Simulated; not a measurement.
# Bands by layer and vacuum level of trilayer CaHBr, part 2 of 3

Wanted: the bands by layer, the work function or ionisation potential, and valence spectra of trilayer CaHBr.

DFT, PBEsol, plane-wave PAW, default files, scalar-relativistic.

So far, gap on the k-mesh (eV): step 3 (relaxing the atoms) 3.62.

## (4) Bands by layer

This is the main run. States are solved along the surface zone's path and weighed by where they lie along the normal, since photoemission sees the top layers.

File input.yaml:

```yaml
crystal:
  lattice:
    - [3.858, 0.0, 0.0]
    - [0.0, 3.858, 0.0]
    - [0.0, 0.0, 36.04326]
  atoms:
    - { symbol: Br, position: [0.5, 0.0, 0.7652554744] }
    - { symbol: Ca, position: [0.0, 0.5, 0.7295201045] }
    - { symbol: H, position: [0.5, 0.5, 0.6954430001] }
    - { symbol: H, position: [0.0, 0.0, 0.6954430001] }
    - { symbol: Ca, position: [0.5, 0.0, 0.6611525227] }
    - { symbol: Br, position: [0.0, 0.5, 0.6283965249] }
    - { symbol: Br, position: [0.5, 0.0, 0.5669298197] }
    - { symbol: Ca, position: [0.0, 0.5, 0.5341989354] }
    - { symbol: H, position: [0.5, 0.5, 0.5] }
    - { symbol: H, position: [0.0, 0.0, 0.5] }
    - { symbol: Ca, position: [0.5, 0.0, 0.4658010646] }
    - { symbol: Br, position: [0.0, 0.5, 0.4330701803] }
    - { symbol: Br, position: [0.5, 0.0, 0.3716034751] }
    - { symbol: Ca, position: [0.0, 0.5, 0.3388474773] }
    - { symbol: H, position: [0.5, 0.5, 0.3045569999] }
    - { symbol: H, position: [0.0, 0.0, 0.3045569999] }
    - { symbol: Ca, position: [0.5, 0.0, 0.2704798955] }
    - { symbol: Br, position: [0.0, 0.5, 0.2347445256] }
kpoints:
  mp_grid: { grid: [8, 8, 1] }
scf:
  occupations: { method: fermi_dirac, width: 0.02 }
  n_extra_bands: 18
hamiltonian:
  xc: pbesol
  pseudopotentials: { kind: paw }
output:
  forces: true
  write_potential: true
  volumetric_format: []
  efg: { contact_densities: true }
  dos:
    projected:
      site_lists:
        layer_1: [0]
        layer_2: [1]
        layer_3: [3, 2]
        middle: [7, 8, 9, 10]
        other_layers: [4, 5, 6, 11, 12, 13, 14, 15, 16, 17]
    de: 0.05
    e_range: [-30, 12]
    method: { smearing: { sigma: 0.12, scheme: gaussian } }
  eigenstates:
    kpoints:
      - [0.5, 0.5, 0.0]
      - [0.46428571, 0.46428571, 0.0]
      - [0.42857143, 0.42857143, 0.0]
      - [0.39285714, 0.39285714, 0.0]
      - [0.35714286, 0.35714286, 0.0]
      - [0.32142857, 0.32142857, 0.0]
      # [... 26 more points ...]
      - [0.5, 0.4, 0.0]
      - [0.5, 0.45, 0.0]
    e_range: [-8.0, 6.0]
    unfold:
      supercell_matrix: [[1, 0, 0], [0, 1, 0], [0, 0, 1]]
      layers:
        axis: 3
        edges: [0.123767, 0.287519, 0.447224, 0.552776, 0.71248, 0.876231]
```

Launch:

```
> dft run input.yaml --threads 2 --pin off --max-ram 6144MiB --backend cpu --events-out ev --progress --plain --runs-dir out
```

Numbers of over 12 decimals in the logs are rounded to 6 here.

Output:

```text
[...]
Crystal: 18 atoms, lattice volume = 536.474 Å³
Basis set: ecut = 420 eV, 10585 PW (Γ), exchange–correlation on 54×54×486 points (8 copies of the dense FFT grid, shifted against one another)
Bands: 72, of which v1, the nominal top of the filled ones, is band 54 counted from 1 (53 counted from 0)
Symmetry: 16 space group operations
[...]
k-points: 15 of 64
[...]
SCF iter   1: F=—  HF=-27299.634608 eV  |F-HF|=—  |Δ(HF+E_count)|=         —  Δρ=4.16e-3  dr2=8.05e-2  ethr=1.77e-3  ⟨swp⟩=16.4  Hψ=7823  notcnv=0  defer=26
[...]
SCF iter   7: F=-27299.609357 eV  HF=-27299.609357 eV  |F-HF|=3.16e-8  |Δ(HF+E_count)|=   2.08e-8  Δρ=3.01e-6  dr2=3.26e-8  ethr=9.26e-11  ⟨swp⟩=34.0  Hψ=11157  notcnv=0
the search or the solves at the SCF's close seem to have found levels that the self-consistency loop had missed (the run counts 1). By its estimate they hold under 1e-12 electrons; where the run keeps them, the occupations were computed again with them
SCF 1 converged in 7 iterations: F = -27299.609357 eV  dr2 = 3.26e-8
[...]
SCF converged after 7 iterations
Free energy (F): -27299.609357 eV
[...]
Internal energy: -27299.609357 eV  (E = F + TS)
E sigma→0 (E₀):  -27299.609357 eV
Fermi energy:    2.399085 eV
[...]
--- Forces (eV/Å), atoms counted from 1 ---
  atom   1  Br     0.00000000     0.00000000     0.06903601
  atom   2  Ca     0.00000000     0.00000000     0.07300397
  atom   3  H      0.00000000     0.00000000     0.00561598
  atom   4  H     -0.00000000     0.00000000     0.00561598
  atom   5  Ca     0.00000000     0.00000000     0.03216889
  atom   6  Br     0.00000000     0.00000000     0.00038700
  atom   7  Br     0.00000000     0.00000000     0.01311853
  atom   8  Ca     0.00000000     0.00000000     0.00205047
  atom   9  H      0.00000000     0.00000000    -0.00000000
  atom  10  H      0.00000000     0.00000000     0.00000000
  atom  11  Ca     0.00000000     0.00000000    -0.00205047
  atom  12  Br     0.00000000     0.00000000    -0.01311853
  atom  13  Br     0.00000000     0.00000000    -0.00038700
  atom  14  Ca     0.00000000     0.00000000    -0.03216889
  atom  15  H     -0.00000000     0.00000000    -0.00561598
  atom  16  H      0.00000000     0.00000000    -0.00561598
  atom  17  Ca     0.00000000     0.00000000    -0.07300397
  atom  18  Br     0.00000000     0.00000000    -0.06903601
  max |Σ_I F_I| component: 1.39e-17 eV/Å
--- PAW observables at the nuclei: V_zz in 10²¹ V/m², potentials from the cell's mean, atoms counted from 1 ---
  atom   1  Br V_zz =    -5.837861   η = 0.0000   by run symmetry: allowed
            electrostatic potential = -4902.775422 V   contact ρ = 292709.741034 e/Å³
  atom   2  Ca V_zz =    +1.664345   η = 0.0000   by run symmetry: allowed
            electrostatic potential = -2208.705954 V   contact ρ = 41137.932201 e/Å³
  atom   3  H  V_zz =    -0.031309   η = 0.3841   by run symmetry: allowed
            electrostatic potential = -38.394678 V   contact ρ = 2.771554 e/Å³
  atom   4  H  V_zz =    -0.031309   η = 0.3841   by run symmetry: allowed
            electrostatic potential = -38.394678 V   contact ρ = 2.771554 e/Å³
  atom   5  Ca V_zz =    +1.249944   η = 0.0000   by run symmetry: allowed
            electrostatic potential = -2208.738753 V   contact ρ = 41137.849685 e/Å³
  atom   6  Br V_zz =    -2.204687   η = 0.0000   by run symmetry: allowed
            electrostatic potential = -4902.518574 V   contact ρ = 292710.557836 e/Å³
  atom   7  Br V_zz =    -2.343329   η = 0.0000   by run symmetry: allowed
            electrostatic potential = -4902.519956 V   contact ρ = 292710.566191 e/Å³
  atom   8  Ca V_zz =    +1.286956   η = 0.0000   by run symmetry: allowed
            electrostatic potential = -2208.732678 V   contact ρ = 41137.851821 e/Å³
  atom   9  H  V_zz =    -0.028985   η = 0.0000   by run symmetry: allowed
            electrostatic potential = -38.370968 V   contact ρ = 2.771743 e/Å³
  atom  10  H  V_zz =    -0.028985   η = 0.0000   by run symmetry: allowed
            electrostatic potential = -38.370968 V   contact ρ = 2.771743 e/Å³
  atom  11  Ca V_zz =    +1.286956   η = 0.0000   by run symmetry: allowed
            electrostatic potential = -2208.732678 V   contact ρ = 41137.851821 e/Å³
  atom  12  Br V_zz =    -2.343329   η = 0.0000   by run symmetry: allowed
            electrostatic potential = -4902.519956 V   contact ρ = 292710.566191 e/Å³
  atom  13  Br V_zz =    -2.204687   η = 0.0000   by run symmetry: allowed
            electrostatic potential = -4902.518574 V   contact ρ = 292710.557836 e/Å³
  atom  14  Ca V_zz =    +1.249944   η = 0.0000   by run symmetry: allowed
            electrostatic potential = -2208.738753 V   contact ρ = 41137.849685 e/Å³
  atom  15  H  V_zz =    -0.031309   η = 0.3841   by run symmetry: allowed
            electrostatic potential = -38.394678 V   contact ρ = 2.771554 e/Å³
  atom  16  H  V_zz =    -0.031309   η = 0.3841   by run symmetry: allowed
            electrostatic potential = -38.394678 V   contact ρ = 2.771554 e/Å³
  atom  17  Ca V_zz =    +1.664345   η = 0.0000   by run symmetry: allowed
            electrostatic potential = -2208.705954 V   contact ρ = 41137.932201 e/Å³
  atom  18  Br V_zz =    -5.837861   η = 0.0000   by run symmetry: allowed
            electrostatic potential = -4902.775422 V   contact ρ = 292709.741034 e/Å³
--- Band table (eV; the first three rows and the last of 15) ---
  k-point 0: bands = [... 50 lower, 0.1332, 0.1344, 0.1744, 0.5812, 4.1970, 4.3889, 4.4805, 4.9913, ... 14 higher]
  k-point 1: bands = [... 50 lower, 0.2054, 0.2087, 0.3543, 0.5633, 4.4941, 4.6371, 4.7230, 4.9195, ... 14 higher]
  k-point 2: bands = [... 50 lower, 0.1631, 0.2980, 0.4576, 0.4712, 4.7513, 4.9852, 5.0812, 5.1070, ... 14 higher]
  k-point 14: bands = [... 50 lower, -0.5092, -0.5092, -0.4282, -0.4282, 4.5599, 4.5599, 4.9510, 4.9510, ... 14 higher]
```

Elapsed: 81 s, on 2 threads of Arm Neoverse V1, shared host; peak memory 1.3 GiB.

This step gave:

```yaml
free_energy: -27299.6094 eV
fermi_energy: 2.399 eV
zero_of_energy: valence-band maximum
share_of_occupied_states_in_no_projected_shell: 0.0173 of the occupied states in the window
```

A(k,E), total over k along the path and E. Zero: valence-band maximum.

Ten even steps from '0' (0.2 eV⁻¹) to '9' (11.9 eV⁻¹), each cell a mean:
```
22235786544444444456666666665543222
11122347877656765444457888775432111
22334445677776567777877666554443322
33322211223443334444322222111122333
11000000000112222100000000000000011
00000000000000000000000000000000000
00000000000000000000000000000000000
00000000000000000000000000000000000
00000000000000000000000000000000000
00000000000000000000000000000000000
00000000000111111111000000000000000
00000123445544444444443333321100000
33345554333357876544444444445554333
66543333457886667655555555543334566
55666667765445555665556666777776655
99877654344433233333322333445678899
33344444432111111223322211222333333
33444444321111011112333322333334333
11111000112222222222222333332111111
00000000000000000000000000000000000
00000000000000000000000000000000000
00000000000000000000000000000000000
```
Columns: k along the path (Å⁻¹) from 0 to 2.78; rows upwards: E (eV) from -5.88 to 6.04.

A(k,E), top over k along the path and E. Zero: valence-band maximum.

Values in eV⁻¹, 12 rows by 16 columns, each cell a mean:
```
0.53 0.66 0.94 1.23 1.23 1.07 0.97 1.06 1.11 1.06 1.25 1.30 1.05 0.87 0.69 0.54
0.53 0.58 0.65 0.77 1.02 1.08 0.99 1.04 1.08 0.99 0.84 0.78 0.75 0.63 0.56 0.53
0.14 0.10 0.08 0.09 0.12 0.27 0.40 0.34 0.18 0.13 0.11 0.10 0.08 0.07 0.10 0.14
0.03 0.03 0.03 0.04 0.04 0.05 0.06 0.06 0.05 0.04 0.04 0.04 0.04 0.03 0.03 0.03
0.03 0.03 0.03 0.04 0.04 0.05 0.05 0.05 0.04 0.04 0.04 0.04 0.03 0.03 0.03 0.03
0.04 0.05 0.06 0.08 0.10 0.12 0.12 0.12 0.12 0.10 0.09 0.09 0.07 0.06 0.05 0.04
0.18 0.29 0.45 0.51 0.56 0.69 0.90 0.81 0.73 0.72 0.72 0.69 0.56 0.44 0.28 0.18
1.02 0.89 0.77 1.06 1.63 1.68 1.50 1.57 1.39 1.09 1.07 1.11 1.19 1.01 0.92 1.02
1.58 1.62 1.58 1.21 0.60 0.40 0.37 0.39 0.64 0.83 0.62 0.56 0.66 1.13 1.55 1.58
0.25 0.23 0.24 0.24 0.21 0.18 0.18 0.18 0.21 0.34 0.57 0.63 0.60 0.44 0.27 0.25
0.05 0.05 0.05 0.05 0.07 0.11 0.13 0.12 0.09 0.07 0.07 0.08 0.06 0.05 0.05 0.05
0.02 0.02 0.02 0.02 0.02 0.02 0.02 0.02 0.02 0.02 0.02 0.02 0.02 0.02 0.02 0.02
```
Columns: k along the path (Å⁻¹) from 0 to 2.78; rows upwards: E (eV) from -5.88 to 6.04.

A(k,E), middle over k along the path and E. Zero: valence-band maximum.

Values in eV⁻¹, 12 rows by 16 columns, each cell a mean:
```
0.40 0.66 1.66 2.16 1.52 1.21 1.46 1.25 1.31 1.57 1.85 1.96 2.02 1.53 0.66 0.40
0.73 0.91 1.01 1.27 1.87 1.81 1.51 1.71 1.95 1.87 1.60 1.45 1.20 1.05 0.92 0.73
0.42 0.26 0.16 0.17 0.25 0.56 0.69 0.64 0.40 0.25 0.18 0.16 0.15 0.15 0.25 0.42
0.06 0.05 0.05 0.06 0.07 0.08 0.10 0.09 0.08 0.07 0.06 0.06 0.05 0.05 0.05 0.06
0.04 0.04 0.05 0.05 0.06 0.06 0.06 0.06 0.06 0.06 0.05 0.05 0.05 0.04 0.04 0.04
0.07 0.07 0.09 0.12 0.16 0.20 0.19 0.20 0.20 0.18 0.15 0.14 0.11 0.08 0.07 0.07
0.45 0.59 0.90 1.08 1.08 1.09 1.18 1.14 1.08 1.01 0.94 0.92 0.94 0.87 0.59 0.45
1.33 1.24 0.94 0.76 0.73 0.72 0.64 0.68 0.71 0.83 0.88 0.86 0.79 0.86 1.20 1.33
1.18 1.02 0.73 0.57 0.56 0.49 0.44 0.46 0.51 0.47 0.66 0.79 0.92 1.05 1.11 1.18
0.37 0.49 0.74 0.80 0.56 0.37 0.34 0.36 0.46 0.62 0.51 0.42 0.47 0.49 0.43 0.37
0.08 0.08 0.08 0.13 0.30 0.46 0.48 0.47 0.40 0.31 0.31 0.33 0.23 0.13 0.09 0.09
0.03 0.03 0.03 0.03 0.04 0.04 0.05 0.04 0.04 0.04 0.04 0.04 0.03 0.03 0.03 0.03
```
Columns: k along the path (Å⁻¹) from 0 to 2.78; rows upwards: E (eV) from -5.88 to 6.04.

Peaks of A(k,E) at the labelled points: for each region the eleven nearest the zero at most, each over 6 % of that point's highest, and the highest may be left out; weight and spread sum the levels within three half widths or 0.3 eV, so near peaks share levels. Peaks of the spectral function, the first 40 of 69 rows:

```csv
point,weight on,E (eV),A (1/eV),weight near the peak,rms spread of levels (eV)
M,total,-3.64,6.926,4,0.005
M,total,-2.24,14.47,12,0.164
M,total,-1.52,6.167,8,0.207
M,total,-1.1,9.626,8,0.207
M,total,4,4.155,4,0.196
M,total,4.36,4.394,6,0.389
M,total,4.92,3.996,4,0.279
M,total,5.88,3.919,2,0
M,top,-2.56,3.143,1.969,0.051
M,top,-1.54,1.726,1.279,0.201
M,top,4.38,0.61,0.783,0.357
M,top,4.92,0.706,0.665,0.277
M,top,5.88,0.951,0.538,0
M,middle,-3.64,0.642,0.36,0.005
M,middle,-2.24,2.395,1.528,0.053
M,middle,-1.12,2.427,1.745,0.088
M,middle,3.98,1.11,0.789,0.161
M,middle,4.92,1.034,0.736,0.235
M,middle,5.88,0.491,0.181,0
Γ,total,-4,3.633,3,0.146
Γ,total,-2.92,2.46,2,0.279
Γ,total,-1.94,8.875,6,0.167
Γ,total,-0.98,14.28,13,0.255
Γ,total,-0.48,8.516,14,0.325
Γ,total,3.84,4.557,4,0.294
Γ,total,4.54,6.209,10,0.276
Γ,total,5.1,13.46,10,0.223
Γ,total,5.88,6.733,4,0.067
Γ,top,-3.96,0.31,0.21,0.11
Γ,top,-2.9,0.269,0.309,0.262
Γ,top,-2.36,0.485,0.506,0.395
Γ,top,-1.84,0.587,0.406,0.256
Γ,top,-1.06,3.456,2.177,0.043
Γ,top,-0.46,0.992,2.63,0.27
Γ,top,3.86,0.759,0.487,0.172
Γ,top,4.58,1.002,1.75,0.251
Γ,top,5.12,2.162,1.716,0.241
Γ,top,5.9,0.82,0.467,0.073
Γ,middle,-4.22,0.94,0.762,0.164
Γ,middle,-2.92,0.489,0.328,0.247
```

The DOS has structure finer than the step of the table below, so its rows give means over 1 eV, whole bins alone (the curve runs from -21.9 to 5.44 eV). Peaks (eV: height): total -19.9: 125, -13.8: 21.1, -2.0: 20.3, 4.7: 21.1; Br 4p -3.6: 10.2, -3.0: 7.44, -2.0: 17.9; H 1s -3.9: 1.78, -2.1: 1.69, -0.5: 8.32; Ca 4s -13.7: 0.975, -3.9: 1.61, -3.0: 0.884, 4.5: 2.06; Ca 3d* 4.7: 18.5.

* holds the states left over by the projection beside any projected weight of its own. Table of DOS by E, zero at the valence-band maximum; means over each step; 7 of 8 lines; values in states/eV/cell:

```csv
E (eV),total,Br 4p,H 1s,Ca 4s,Ca 3d*,Ca 4p,Br 4s
-21,0,0,0,0,0,0,0
-20,35.9,0.123,0.183,0.0609,0,0,0.0697
-19,0.0684,1.6e-4,1.9e-5,4.2e-5,0,0,4.0e-5
-18,0,0,0,0,0,0,0
-17,0,0,0,0,0,0,0
-16,0,0,0,0,0,0,0
-15,0.0264,1.2e-4,0,0.00598,0,2.7e-4,0.0200
-14,9.26,0.0317,0.00458,0.612,0,0.0849,8.51
-13,2.72,0.00379,0.00113,0.0942,0,0.0177,2.60
-12,0,0,0,0,0,0,0
-11,0,0,0,0,0,0,0
-10,0,0,0,0,0,0,0
-9,0,0,0,0,0,0,0
-8,0,0,0,0,0,0,0
-7,0,0,0,0,0,0,0
-6,0,0,0,0,0,0,0
-5,2.6e-4,1.3e-4,8.0e-5,4.0e-5,0,3.2e-6,0
-4,5.82,3.92,0.901,0.805,0.0584,0.0535,0.0840
-3,7.79,5.92,0.940,0.643,0.125,0.0720,0.0883
-2,16.6,14.3,1.33,0.264,0.488,0.110,0.0567
-1,12.7,7.50,4.28,0.114,0.701,0.0620,0.0223
0,5.13,2.43,2.30,0.0741,0.291,0.0224,0.00989
1,0,0,0,0,0,0,0
2,0,0,0,0,0,0,0
3,0.00475,0,0,0,0.00475,0,0
4,3.83,0.0512,0.0185,0.526,3.21,4.4e-4,0.0187
```

Sums over each group's atoms; a table of it gives point samples, which can step over narrow peaks. The DOS of the group by E, zero at the valence-band maximum; 7 of 16 lines; values in states/eV:

```csv
E (eV),other layers: Br 4p,layer 1: Br 4p,layer 3: H 1s,other layers: H 1s,middle: H 1s,other layers: Ca 4s,middle: Ca 4s
-20,0.186,0.0310,0.179,0.179,0.185,0.0618,0.0447
-18,0,0,0,0,0,0,0
-16,0,0,0,0,0,0,0
-14,0.0339,1.2e-4,7.4e-4,7.4e-4,0.00149,0.280,0.283
-12,0,0,0,0,0,0,0
-10,0,0,0,0,0,0,0
-8,0,0,0,0,0,0,0
-6,0,0,0,0,0,0,0
-4,3.37,0.0806,0.337,0.337,0.652,0.498,0.596
-2,13.1,3.29,0.548,0.548,0.466,0.127,0.0824
0,1.23,0.121,0.176,0.176,0.372,0.0126,0.0148
2,0,0,0,0,0,0,0
4,0.0132,0.00303,0.00178,0.00178,0.00198,0.106,0.145
```

Simulated valence spectra by photon energy, shown to 13 eV, since a deeper line would dwarf them at some energies; the 100 % can be that line's tail at the edge; this run's widths, added to any smearing of the DOS itself: Gaussian 0.15 eV, Lorentzian 0.05 eV plus 0.08 an eV of depth. Intensity against binding energy, zero at the valence-band maximum; values in % of the maximum within 13 eV:

```csv
binding energy (eV),21.2 eV,100 eV,1253.6 eV,1486.7 eV,9251.7 eV
-1.0,0.977,1.32,1.13,1.12,1.21
-0.5,1.73,2.09,1.76,1.76,1.87
0.0,12.4,12.1,11.0,11.1,12.5
0.5,62.6,64.4,40.1,39.9,39.3
1.0,63.0,65.2,50.4,49.9,45.7
1.5,94.8,96.1,94.2,94.2,93.7
2.0,93.2,92.6,93.3,93.3,93.6
2.5,58.8,57.8,59.3,59.3,59.9
3.0,33.5,32.4,36.0,36.3,40.8
3.5,18.9,15.4,26.0,27.1,38.2
4.0,9.95,8.15,13.9,14.6,21.8
4.5,2.56,2.81,3.74,3.86,5.38
5.0,1.21,1.83,1.98,2.01,2.68
5.5,0.763,1.52,1.48,1.49,1.99
6.0,0.538,1.41,1.27,1.28,1.74
6.5,0.404,1.38,1.19,1.19,1.67
7.0,0.316,1.41,1.17,1.17,1.71
7.5,0.255,1.49,1.21,1.20,1.83
8.0,0.210,1.61,1.28,1.28,2.02
8.5,0.177,1.77,1.40,1.40,2.31
9.0,0.151,2.00,1.57,1.57,2.71
9.5,0.130,2.31,1.80,1.81,3.28
10.0,0.114,2.74,2.14,2.16,4.11
10.5,0.100,3.38,2.64,2.68,5.35
11.0,0.0888,4.36,3.43,3.49,7.35
11.5,-,6.04,4.76,4.88,10.8
12.0,-,9.33,7.34,7.56,17.6
12.5,-,17.0,13.3,13.7,33.0
```

Maxima picked by a test of local sharpness, so broad peaks and shoulders can be missing; peaks within 0.45 eV of a curve's cut are left out. Valence peaks, by row:

```csv
photon energy (eV),binding energy (eV),height (% of the maximum within 13 eV),main shell,its share (%)
21.2,1.882,100,Br 4p,92.71
21.2,1.432,96.89,Br 4p,93.05
21.2,0.4821,63.42,Br 4p,58.68
100,19.83,169.9,Ca 3p,99.47
100,13.43,55.18,Br 4s,94.22
100,1.882,100,Br 4p,85.01
100,1.432,98.74,Br 4p,84.96
100,0.5321,65.35,Br 4p,52.5
1254,19.83,111.8,Ca 3p,99.19
1254,13.53,45.96,Br 4s,94.97
1254,1.882,100,Br 4p,98.76
1254,1.482,95.31,Br 4p,98.8
1254,0.4821,40.56,Br 4p,96.87
1487,19.83,104.2,Ca 3p,99.09
1487,13.53,48.27,Br 4s,95.45
1487,1.882,100,Br 4p,98.8
1487,1.482,95.17,Br 4p,98.84
1487,0.4821,40.39,Br 4p,97.17
9252,19.83,47.98,Ca 3p,95.29
9252,13.63,131,Br 4s,98.82
9252,3.582,38.91,Br 4p,88.53
9252,1.882,100,Br 4p,97.85
9252,0.4321,39.94,Br 4p,96.56
```

[end of part 2 of 3]

[Logs are printed without paths, hosts, clocks, repeated set-up lines and the standing remarks that a program may print on its own settings, such as how far it seeks lower states.]

[Hosts, paths, dates, database ids (printed as entryN), source tags and the programs' standing remarks are cut or masked in the printed files.]

[Maps of the electrostatic potential energy from the program leave out the sawtooth potential of an applied field or a dipole correction, so their vacuum need not be flat; work functions include it.]
